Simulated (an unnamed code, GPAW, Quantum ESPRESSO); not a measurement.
# Angle-resolved view of monolayer SnO, part 2 of 7

How far below the vacuum do the levels of monolayer SnO lie, and where along the normal do they sit?

unnamed code, Quantum ESPRESSO 7.5 and GPAW 26.7.0; DFT, PBEsol, plane-wave PAW, default files, scalar-relativistic (the session's first sound run).

So far, ionisation potential, upper face (eV): step 2 (relaxation) 5.56.

### Step 3. Layer-resolved bands, DOS and potential

The main run: bands along the zone's path, the projected DOS and the planar potential.

Contents of input.yaml:

```yaml
crystal:
  lattice:
    - [3.7502654188, -0.2517648506, 0.0]
    - [0.2520010803, 3.7502495526, 0.0]
    - [0.0, 0.0, 17.73552]
  atoms:
    - { symbol: Sn, position: [0.0147590855, 0.0147590855, 0.5674306902] }
    - { symbol: O, position: [1.0147461199, 0.51475161, 0.5009406574] }
    - { symbol: O, position: [0.51475161, 1.0147461199, 0.5009406574] }
    - { symbol: Sn, position: [0.5147431846, 0.5147431846, 0.434449937] }
kpoints:
  mp_grid: { grid: [8, 8, 1] }
scf:
  occupations: { method: fermi_dirac, width: 0.02 }
  n_extra_bands: 8
hamiltonian:
  xc: pbesol
  pseudopotentials: { kind: paw }
output:
  forces: true
  write_potential: true
  volumetric_format: []
  efg: { contact_densities: true }
  dos:
    projected: true
    de: 0.05
    e_range: [-30, 12]
    method: { smearing: { sigma: 0.12, scheme: gaussian } }
  eigenstates:
    kpoints:
      - [0.5, 0.0, 0.0]
      - [0.45833333, 0.0, 0.0]
      - [0.41666667, 0.0, 0.0]
      - [0.375, 0.0, 0.0]
      - [0.33333333, 0.0, 0.0]
      - [0.29166667, 0.0, 0.0]
      # [... 40 more points ...]
      - [0.05555556, -0.05555556, 0.0]
      - [0.02777778, -0.02777778, 0.0]
    e_range: [-8.0, 6.0]
    unfold:
      supercell_matrix: [[1, 0, 0], [0, 1, 0], [0, 0, 1]]
      layers:
        axis: 3
        edges: [0.208914, 0.451072, 0.46711, 0.534771, 0.549977, 0.792967]
```

Started as:

```console
$ dft run input.yaml --threads 8 --pin off --max-ram 14336MiB --backend cpu --events-out ev --progress --plain --runs-dir out
```

Numbers of over 12 decimals in the logs are rounded to 6 here.

The log of the run:

```text
Warning: the atoms were moved onto the symmetric positions of the space group found under crystal.symmetry.tolerance 1.0e-5 (fractional; no operation is sought that the atoms, as they stand in a round, miss by more than twice it, and no atom is moved by as much as it), and the run uses the moved positions. Before a round's move an operation carried an atom to 1.35e-5 Å from where it should land, the largest such dist [...]
Warning: at least one further symmetry operation maps every atom of the structure, as the run holds it, onto an atom to within 2.25e-5 (fractional), and is not used: no operation is sought that the atoms, as the run holds them, miss by more than 2.00e-5, twice crystal.symmetry.tolerance (1.0e-5). The run uses 4 unitary operations. The run imposes no operation that its atoms and lattice do not hold. Figures that only  [...]
[...]
Sn: output.efg is read without spin–orbit coupling, which moves field gradients at and beside such atoms by some per cent and up to a factor of two; PAW files take it under magnetization.noncollinear and magnetization.spin_orbit
[...]
Crystal: 4 atoms, lattice volume = 250.565 Å³
Basis set: ecut = 420 eV, 4875 PW (Γ), exchange–correlation on 54×54×240 points (8 copies of the dense FFT grid, shifted against one another)
Bands: 28, of which v1, the nominal top of the filled ones, is band 20 counted from 1 (19 counted from 0)
Symmetry: 4 space group operations
[...]
k-points: 21 of 64
[...]
SCF iter   1: F=—  HF=-13021.120068 eV  |F-HF|=—  |Δ(HF+E_count)|=         —  Δρ=8.30e-3  dr2=1.64e-1  ethr=1.77e-3  ⟨swp⟩=7.9  Hψ=3027  notcnv=0
[...]
SCF iter   8: F=-13021.090499 eV  HF=-13021.090499 eV  |F-HF|=4.87e-10  |Δ(HF+E_count)|=   1.10e-7  Δρ=4.37e-7  dr2=4.27e-10  ethr=5.93e-11  ⟨swp⟩=10.7  Hψ=4119  notcnv=0
SCF 1 converged in 8 iterations: F = -13021.090499 eV  dr2 = 4.27e-10
[...]
NSCF: frozen V_eff on 48 k-points
SCF converged after 8 iterations
an eigenvalue changed by more than its tolerance at an iteration that met the thresholds in force, so the SCF went on 1 time: the last check found none over its tolerance
Free energy (F): -13021.090499 eV
[...]
Internal energy: -13021.090499 eV  (E = F + TS)
E sigma→0 (E₀):  -13021.090499 eV
Fermi energy:    -0.055957 eV
[...]
--- Forces (eV/Å), atoms counted from 1 ---
  atom   1  Sn    -0.00015851    -0.00013855     0.02180048
  atom   2  O      0.00005003    -0.00005724     0.00000000
  atom   3  O     -0.00005003     0.00005724     0.00000000
  atom   4  Sn     0.00015851     0.00013855    -0.02180048
  max |Σ_I F_I| component: 3.47e-18 eV/Å
--- PAW observables at the nuclei: V_zz in 10²¹ V/m², potentials from the cell's mean, atoms counted from 1 ---
  atom   1  Sn V_zz =   -20.289222   η = 0.0002   by run symmetry: allowed
            electrostatic potential = -8161.244292 V   contact ρ = 1234643.917312 e/Å³
  atom   2  O  V_zz =    +1.004438   η = 0.0040   by run symmetry: allowed
            electrostatic potential = -613.413031 V   contact ρ = 2145.467222 e/Å³
  atom   3  O  V_zz =    +1.004438   η = 0.0040   by run symmetry: allowed
            electrostatic potential = -613.413031 V   contact ρ = 2145.467222 e/Å³
  atom   4  Sn V_zz =   -20.289222   η = 0.0002   by run symmetry: allowed
            electrostatic potential = -8161.244292 V   contact ρ = 1234643.917312 e/Å³
--- Band table (eV; the first three rows and the last of 21) ---
  k-point 0: bands = [... 16 lower, -3.7689, -3.2981, -3.2972, -1.6472, 1.6933, 1.7077, 3.8439, 3.9773, ... 4 higher]
  k-point 1: bands = [... 16 lower, -3.9605, -3.4443, -3.2764, -1.6195, 2.0246, 2.0809, 3.4371, 4.0555, ... 4 higher]
  k-point 2: bands = [... 16 lower, -4.3044, -3.8462, -3.1414, -1.5824, 2.4473, 2.5951, 2.9377, 3.8194, ... 4 higher]
  k-point 20: bands = [... 16 lower, -2.6259, -2.6253, -2.1846, -2.1843, 1.5615, 1.5616, 3.7257, 3.7259, ... 4 higher]
```

The job ended after 7.2 s (8 threads of Arm Neoverse N1, shared host; peak memory 0.8 GiB).

In the SCF lines HF is the Harris–Foulkes energy and dr2 the Hartree energy of the density residual, in eV; the loop may stop once dr2 is under the threshold and the program's other checks hold. Hψ counts applications of the Hamiltonian.

This step gave:

```yaml
free_energy: -13021.0905 eV
fermi_energy: -0.05596 eV
symmetry_operations: 4
gap_on_the_k_mesh: 3.010 eV
zero_of_energy: valence-band maximum
share_of_occupied_states_in_no_projected_shell: 0.0031 of the occupied states in the window
ionisation_potential_upper_face: 5.554 eV
upper_vacuum_level_less_the_lowest_empty_level_kohn_sham_affinity: 2.545 eV
ionisation_potential_lower_face: 5.554 eV
```

A(k,E), total over k along the path and E. Zero: valence-band maximum.

Ten even steps from '_' (0.05 eV⁻¹) to '@' (3.46 eV⁻¹), each cell a mean:
```
--::==%%**==::::::::**@@**----::..==**++::::----**@@##--::::
==++----%%@@@@@@@@@@@@%%==++--::..::::::..::--++==##@@@@@@@@
__..====::==**++**++::--##++==++++******++++==++##==::==**++
____..====::..__..::==**++++--..............::++++**++::..__
____::**##==..__..--**++::..--::..________::--....==**==..__
==++==....==**++**==....::--::--====--====--::::::....==**++
--::________..::..________..::::----==------::..________..::
____________________________________________________________
____________________________________________________________
____________________________________________________________
____________________________________________________________
::----------------------------::::......::::----------------
++--..__________________....::==**%%%%%%##==::....__________
__..--::....::::::::::--==++**++**********++****==--::::::::
______::==**######**++==--::..--..______..--::::--==++++**##
__..::======------==--......--______________::::....--==----
::====--....______..::--==--..________________--==--::..____
%%**::......------::..::------::..........::------::....::--
==++======--......--++--____..--++++++++++--..____::++==::..
__..==##****++++++++--==..::--::..______..::--::..----==++++
__::--............::::--++::__________________..====::::....
==::____________________..::__________________::..__________
```
Columns: k along the path (Å⁻¹) from 0 to 3.20 (not evenly spaced); rows upwards: E (eV) from -6.18 to 6.60.

A(k,E), top over k along the path and E. Zero: valence-band maximum.

Ten even steps from '0' (0.01 eV⁻¹) to '9' (1.08 eV⁻¹), each cell a mean:
```
213655222267533226873233467322
343278999778554222332235578789
013323545523865677777655842454
001343000245564211111236555210
013663000255213311001242256310
565213434311332455555423310243
421000111000013445554431000001
000000000000000000000000000000
000000000000000000000000000000
000000000000000000000000000000
000000000000000000000000000000
233222222222233221112233222222
531000000000001467776421000000
012210000000133211111233100000
000111111122210000000001222111
000111000110000000000000001110
001100000001100000000000110000
210001333100011100000111100133
111122111220000122222100002211
001321111112011100000111011111
011000000001210000000000210000
210000000000010000000000000000
```
Columns: k along the path (Å⁻¹) from 0 to 3.20 (not evenly spaced); rows upwards: E (eV) from -6.18 to 6.60.

A(k,E), middle over k along the path and E. Zero: valence-band maximum.

Ten even steps from '_' (0.03 eV⁻¹) to '@' (2.26 eV⁻¹), each cell a mean:
```
::..__....__________..........______________......::..______
::--::__..................::..______________..::............
____::::________________::......................::..________
______::..__________..--::..__________________....--..______
______::--::______::--..__________________________..--::____
......____::==--==--__________________________________::==--
____________......________________________________________..
____________________________________________________________
____________________________________________________________
____________________________________________________________
____________________________________________________________
..................................________..................
::..______________________....::--==++++==::....____________
__..........::::::::----==++++++########%%++++++====--::::::
______::++##%%@@%%##++--::..::==::..__....==::..::--==**%%@@
__..--++++==------==--..__..--..____________--::__..::==----
--++++--....______....--====..______________..--==--::..____
@@**::..__............::==--::..............::::==--........
==++++==--::......::++--____..::==========::..____::++--....
__..--########****++----....::....________..::::..----++****
__..::......::::::::::--==::__________________..==----::::::
--..____________________..::__________________::..__________
```
Columns: k along the path (Å⁻¹) from 0 to 3.20 (not evenly spaced); rows upwards: E (eV) from -6.18 to 6.60.

Peaks of A(k,E) at the labelled points: for each region the eleven nearest the zero at most, each over 6 % of that point's highest, and the highest may be left out; weight and spread sum the levels within three half widths or 0.3 eV, so near peaks share levels. Peaks of the spectral function, the first 40 of 71 rows:

| point | weight on | E (eV) | A (1/eV) | weight near the peak | rms spread of levels (eV) |
| --- | --- | --- | --- | --- | --- |
| S | total | -6.16 | 3.232 | 2 | 0 |
| S | total | -3.9 | 3.734 | 4 | 0.232 |
| S | total | -3.46 | 3.73 | 4 | 0.232 |
| S | total | -0.52 | 3.225 | 2 | 0 |
| S | total | 3.18 | 3.217 | 2 | 0 |
| S | total | 6.06 | 3.264 | 2 | 0 |
| S | top | -6.16 | 0.584 | 0.363 | 0 |
| S | top | -3.92 | 0.421 | 0.34 | 0.209 |
| S | top | -3.5 | 0.227 | 0.34 | 0.209 |
| S | top | -0.52 | 1.043 | 0.651 | 0 |
| S | top | 3.18 | 1.222 | 0.762 | 0 |
| S | top | 6.06 | 0.781 | 0.472 | 0 |
| S | middle | -6.16 | 1.654 | 1.019 | 0 |
| S | middle | -3.9 | 2.397 | 2.882 | 0.229 |
| S | middle | -3.46 | 2.959 | 2.882 | 0.229 |
| S | middle | -0.52 | 1.01 | 0.62 | 0 |
| S | middle | 3.18 | 0.63 | 0.387 | 0 |
| S | middle | 6.06 | 1.42 | 0.883 | 0 |
| Γ | total | -4.9 | 3.25 | 2 | 0 |
| Γ | total | -3.7 | 1.748 | 1 | 0 |
| Γ | total | -2.16 | 2.165 | 3 | 0.222 |
| Γ | total | -1.72 | 3.487 | 3 | 0.222 |
| Γ | total | -0.08 | 1.68 | 1 | 0 |
| Γ | total | 3.28 | 3.247 | 2 | 0.007 |
| Γ | total | 5.64 | 4.983 | 4 | 0.121 |
| Γ | top | -4.88 | 0.218 | 0.124 | 0 |
| Γ | top | -3.7 | 0.658 | 0.407 | 0 |
| Γ | top | -2.18 | 0.162 | 0.138 | 0.232 |
| Γ | top | -1.74 | 0.127 | 0.138 | 0.232 |
| Γ | top | -0.08 | 0.466 | 0.287 | 0 |
| Γ | top | 3.28 | 0.712 | 0.438 | 0.007 |
| Γ | top | 5.68 | 1.606 | 1.161 | 0.098 |
| Γ | middle | -4.9 | 2.526 | 1.574 | 0 |
| Γ | middle | -3.7 | 0.348 | 0.145 | 0 |
| Γ | middle | -2.16 | 1.525 | 2.423 | 0.209 |
| Γ | middle | -1.72 | 2.993 | 2.423 | 0.209 |
| Γ | middle | -0.08 | 0.62 | 0.352 | 0 |
| Γ | middle | 3.28 | 1.447 | 0.902 | 0.007 |
| Γ | middle | 5.68 | 0.456 | 0.335 | 0.113 |
| N | total | -4.1 | 3.212 | 2 | 0 |

The DOS has structure finer than the step of the table below, so its rows give means over 1 eV, whole bins alone (the curve runs from -22.4 to 6.59 eV). Peaks (eV: height): total -20.0: 60.1; O 2p -4.8: 3.04, -4.2: 2.43, -1.9: 2.57, -1.5: 2.48; Sn 5s -7.1: 1.97, -6.4: 0.837, -0.5: 1.35, -0.1: 1.31; Sn 5p 3.2: 4.04, 3.9: 2.40, 5.4: 3.16, 5.7: 3.78; O 2s -20.5: 1.53, -17.2: 1.88, -16.8: 2.36, -16.4: 1.43.

Table of DOS by E, zero at the valence-band maximum; means over each step; values in states/eV/cell:

| E (eV) | total | O 2p | Sn 5s | Sn 5p | O 2s | Sn 4d |
| --- | --- | --- | --- | --- | --- | --- |
| -21 | 1.40 | 5.9e-4 | 0.00297 | 0.0206 | 0.176 | 1.20 |
| -20 | 18.6 | 0.0677 | 0.0174 | 0.0515 | 0.294 | 18.2 |
| -19 | 0.281 | 8.8e-4 | 0.0395 | 0.0407 | 0.176 | 0.0226 |
| -18 | 1.09 | 0.00790 | 0.0837 | 0.162 | 0.676 | 0.155 |
| -17 | 2.04 | 0.00909 | 0.0377 | 0.226 | 1.46 | 0.302 |
| -16 | 0.588 | 0.00123 | 0.00138 | 0.0203 | 0.486 | 0.0771 |
| -15 | 0 | 0 | 0 | 0 | 0 | 0 |
| -14 | 0 | 0 | 0 | 0 | 0 | 0 |
| -13 | 0 | 0 | 0 | 0 | 0 | 0 |
| -12 | 0 | 0 | 0 | 0 | 0 | 0 |
| -11 | 0 | 0 | 0 | 0 | 0 | 0 |
| -10 | 0 | 0 | 0 | 0 | 0 | 0 |
| -9 | 0 | 0 | 0 | 0 | 0 | 0 |
| -8 | 0.350 | 0.195 | 0.138 | 0.0139 | 0.00180 | 0.00130 |
| -7 | 2.02 | 0.997 | 0.945 | 0.0344 | 0.0335 | 0.00571 |
| -6 | 0.864 | 0.420 | 0.373 | 0.00599 | 0.0601 | 0.00190 |
| -5 | 2.11 | 1.38 | 0.241 | 0.398 | 0.0556 | 0.0144 |
| -4 | 2.55 | 1.76 | 0.233 | 0.464 | 0.0562 | 0.0132 |
| -3 | 1.77 | 1.50 | 0.00471 | 0.211 | 0.0266 | 0.0127 |
| -2 | 2.26 | 1.77 | 0.151 | 0.283 | 0.0230 | 0.0101 |
| -1 | 2.24 | 1.17 | 0.520 | 0.518 | 0.0102 | 0.00454 |
| 0 | 1.83 | 0.678 | 0.539 | 0.598 | 0.00160 | 0.00105 |
| 1 | 0 | 0 | 0 | 0 | 0 | 0 |
| 2 | 0 | 0 | 0 | 0 | 0 | 0 |
| 3 | 1.86 | 0.189 | 0.0922 | 1.30 | 0.149 | 0.00179 |
| 4 | 2.06 | 0.266 | 0.163 | 1.32 | 0.116 | 0.00223 |
| 5 | 2.17 | 0.303 | 0.0898 | 1.40 | 0.0683 | 0.00196 |
| 6 | 4.26 | 0.428 | 0.151 | 2.14 | 0.0435 | 0.00172 |

Sums over each group's atoms; a table of it gives point samples, which can step over narrow peaks. The DOS of the group by E, zero at the valence-band maximum; 7 of 8 lines; values in states/eV:

| E (eV) | layer 2: O 2p | layer 1: Sn 5s | layer 3: Sn 5s | layer 1: Sn 5p | layer 3: Sn 5p | layer 2: O 2s | layer 1: Sn 4d |
| --- | --- | --- | --- | --- | --- | --- | --- |
| -22 | 0 | 0 | 0 | 0 | 0 | 0 | 0 |
| -20 | 0.153 | 0.00560 | 0.00560 | 0.0122 | 0.0122 | 0.0674 | 21.2 |
| -18 | 0.00773 | 0.0382 | 0.0382 | 0.0747 | 0.0747 | 0.617 | 0.0725 |
| -16 | 2.7e-4 | 6.4e-5 | 6.4e-5 | 0.00225 | 0.00225 | 0.269 | 0.0198 |
| -14 | 0 | 0 | 0 | 0 | 0 | 0 | 0 |
| -12 | 0 | 0 | 0 | 0 | 0 | 0 | 0 |
| -10 | 0 | 0 | 0 | 0 | 0 | 0 | 0 |
| -8 | 0.0195 | 0.00673 | 0.00673 | 8.5e-4 | 8.5e-4 | 2.5e-6 | 6.4e-5 |
| -6 | 0.113 | 0.0575 | 0.0575 | 3.6e-4 | 3.6e-4 | 0.0161 | 1.2e-4 |
| -4 | 2.05 | 0.168 | 0.168 | 0.252 | 0.252 | 0.0877 | 0.00814 |
| -2 | 2.00 | 0.0909 | 0.0909 | 0.176 | 0.176 | 0.0326 | 0.00539 |
| 0 | 1.30 | 0.419 | 0.419 | 0.529 | 0.529 | 8.2e-4 | 0.00109 |
| 2 | 0 | 0 | 0 | 0 | 0 | 0 | 0 |
| 4 | 0.242 | 0.0871 | 0.0871 | 0.709 | 0.709 | 0.123 | 9.8e-4 |
| 6 | 0.383 | 0.0807 | 0.0807 | 0.877 | 0.877 | 0.0469 | 5.1e-4 |

Simulated valence spectra by photon energy, shown to 13 eV, since a deeper line would dwarf them at some energies; the 100 % can be that line's tail at the edge; this run's widths, added to any smearing of the DOS itself: Gaussian 0.3 eV, Lorentzian 0.05 eV plus 0.08 an eV of depth. Table of intensity by binding energy, zero at the valence-band maximum; values in % of the maximum within 13 eV:

| binding energy (eV) | 21.2 eV | 40.8 eV | 1486.7 eV | 8047.8 eV |
| --- | --- | --- | --- | --- |
| -1.0 | 1.68 | 2.12 | 5.57 | 1.97 |
| -0.5 | 3.62 | 3.94 | 7.94 | 4.19 |
| 0.0 | 67.7 | 62.1 | 88.9 | 87.7 |
| 0.5 | 45.3 | 41.1 | 85.1 | 89.0 |
| 1.0 | 60.6 | 58.6 | 59.9 | 54.3 |
| 1.5 | 99.0 | 99.1 | 50.1 | 34.1 |
| 2.0 | 85.5 | 86.2 | 39.3 | 21.9 |
| 2.5 | 73.2 | 74.5 | 29.4 | 10.9 |
| 3.0 | 68.3 | 69.2 | 29.9 | 11.5 |
| 3.5 | 76.2 | 76.7 | 39.5 | 19.8 |
| 4.0 | 86.6 | 86.8 | 56.1 | 35.6 |
| 4.5 | 82.8 | 82.8 | 56.4 | 35.7 |
| 5.0 | 70.4 | 70.9 | 53.6 | 34.7 |
| 5.5 | 32.6 | 34.4 | 39.4 | 29.3 |
| 6.0 | 23.5 | 25.8 | 37.9 | 31.1 |
| 6.5 | 31.0 | 33.9 | 50.4 | 46.3 |
| 7.0 | 41.6 | 44.9 | 65.6 | 65.4 |
| 7.5 | 29.9 | 32.6 | 48.3 | 44.1 |
| 8.0 | 11.9 | 13.9 | 26.8 | 17.9 |
| 8.5 | 4.85 | 6.65 | 19.7 | 8.60 |
| 9.0 | 2.73 | 4.60 | 18.6 | 6.03 |
| 9.5 | 1.82 | 3.83 | 19.1 | 5.13 |
| 10.0 | 1.33 | 3.53 | 20.4 | 4.84 |
| 10.5 | 1.03 | 3.46 | 22.2 | 4.86 |
| 11.0 | 0.822 | 3.53 | 24.5 | 5.08 |
| 11.5 | - | 3.72 | 27.3 | 5.46 |
| 12.0 | - | 4.03 | 30.8 | 6.01 |
| 12.5 | - | 4.45 | 35.2 | 6.75 |

Maxima picked by a test of local sharpness, so broad peaks and shoulders can be missing; peaks within 0.45 eV of a curve's cut are left out. Valence peaks, by row:

| photon energy (eV) | binding energy (eV) | height (% of the maximum within 13 eV) | main shell | its share (%) |
| --- | --- | --- | --- | --- |
| 21.2 | 7.082 | 42.15 | O 2p | 98.59 |
| 21.2 | 4.182 | 89.01 | O 2p | 93.99 |
| 21.2 | 2.682 | 74.53 | O 2p | 97.05 |
| 21.2 | 1.582 | 100 | O 2p | 95.52 |
| 21.2 | 0.08232 | 74.21 | O 2p | 83.64 |
| 40.8 | 20.08 | 269.4 | Sn 4d | 98.34 |
| 40.8 | 7.082 | 45.48 | O 2p | 93.14 |
| 40.8 | 4.132 | 88.97 | O 2p | 95.89 |
| 40.8 | 2.682 | 75.77 | O 2p | 97.3 |
| 40.8 | 1.582 | 100 | O 2p | 97.36 |
| 40.8 | 0.08232 | 67.97 | O 2p | 93.07 |
| 1487 | 20.08 | 2407 | Sn 4d | 99.03 |
| 1487 | 7.082 | 66.2 | Sn 5s | 66.87 |
| 1487 | 4.782 | 58.45 | Sn 5s | 26.85 |
| 1487 | 4.182 | 57.79 | Sn 5p | 27.51 |
| 1487 | 2.782 | 30.32 | Sn 4d | 33.44 |
| 1487 | 1.582 | 50.59 | Sn 5s | 30.19 |
| 1487 | 1.082 | 61.37 | Sn 5s | 44.08 |
| 1487 | 0.5323 | 85.75 | Sn 5s | 56.98 |
| 1487 | 0.08232 | 100 | Sn 5s | 50.94 |
| 8048 | 20.08 | 405.3 | Sn 4d | 97.94 |
| 8048 | 7.082 | 66.03 | Sn 5s | 93.47 |
| 8048 | 4.782 | 37.63 | Sn 5s | 58.15 |
| 8048 | 4.132 | 36.72 | Sn 5s | 56.12 |
| 8048 | 1.532 | 34.29 | Sn 5s | 62.95 |
| 8048 | 1.032 | 54.69 | Sn 5s | 71.18 |
| 8048 | 0.5323 | 89.72 | Sn 5s | 75.93 |
| 8048 | 0.08232 | 100 | Sn 5s | 71.02 |

(Part 2 of 7 ends here.)

[Logs are printed without paths, hosts, clocks, repeated set-up lines and the standing remarks that a program may print on its own settings, such as how far it seeks lower states.]

[Hosts, paths, dates, database ids (printed as entryN), source tags and the programs' standing remarks are cut or masked in the printed files.]

[Maps of the electrostatic potential energy from the unnamed code leave out the sawtooth potential of an applied field or a dipole correction, so their vacuum need not be flat; work functions include it.]
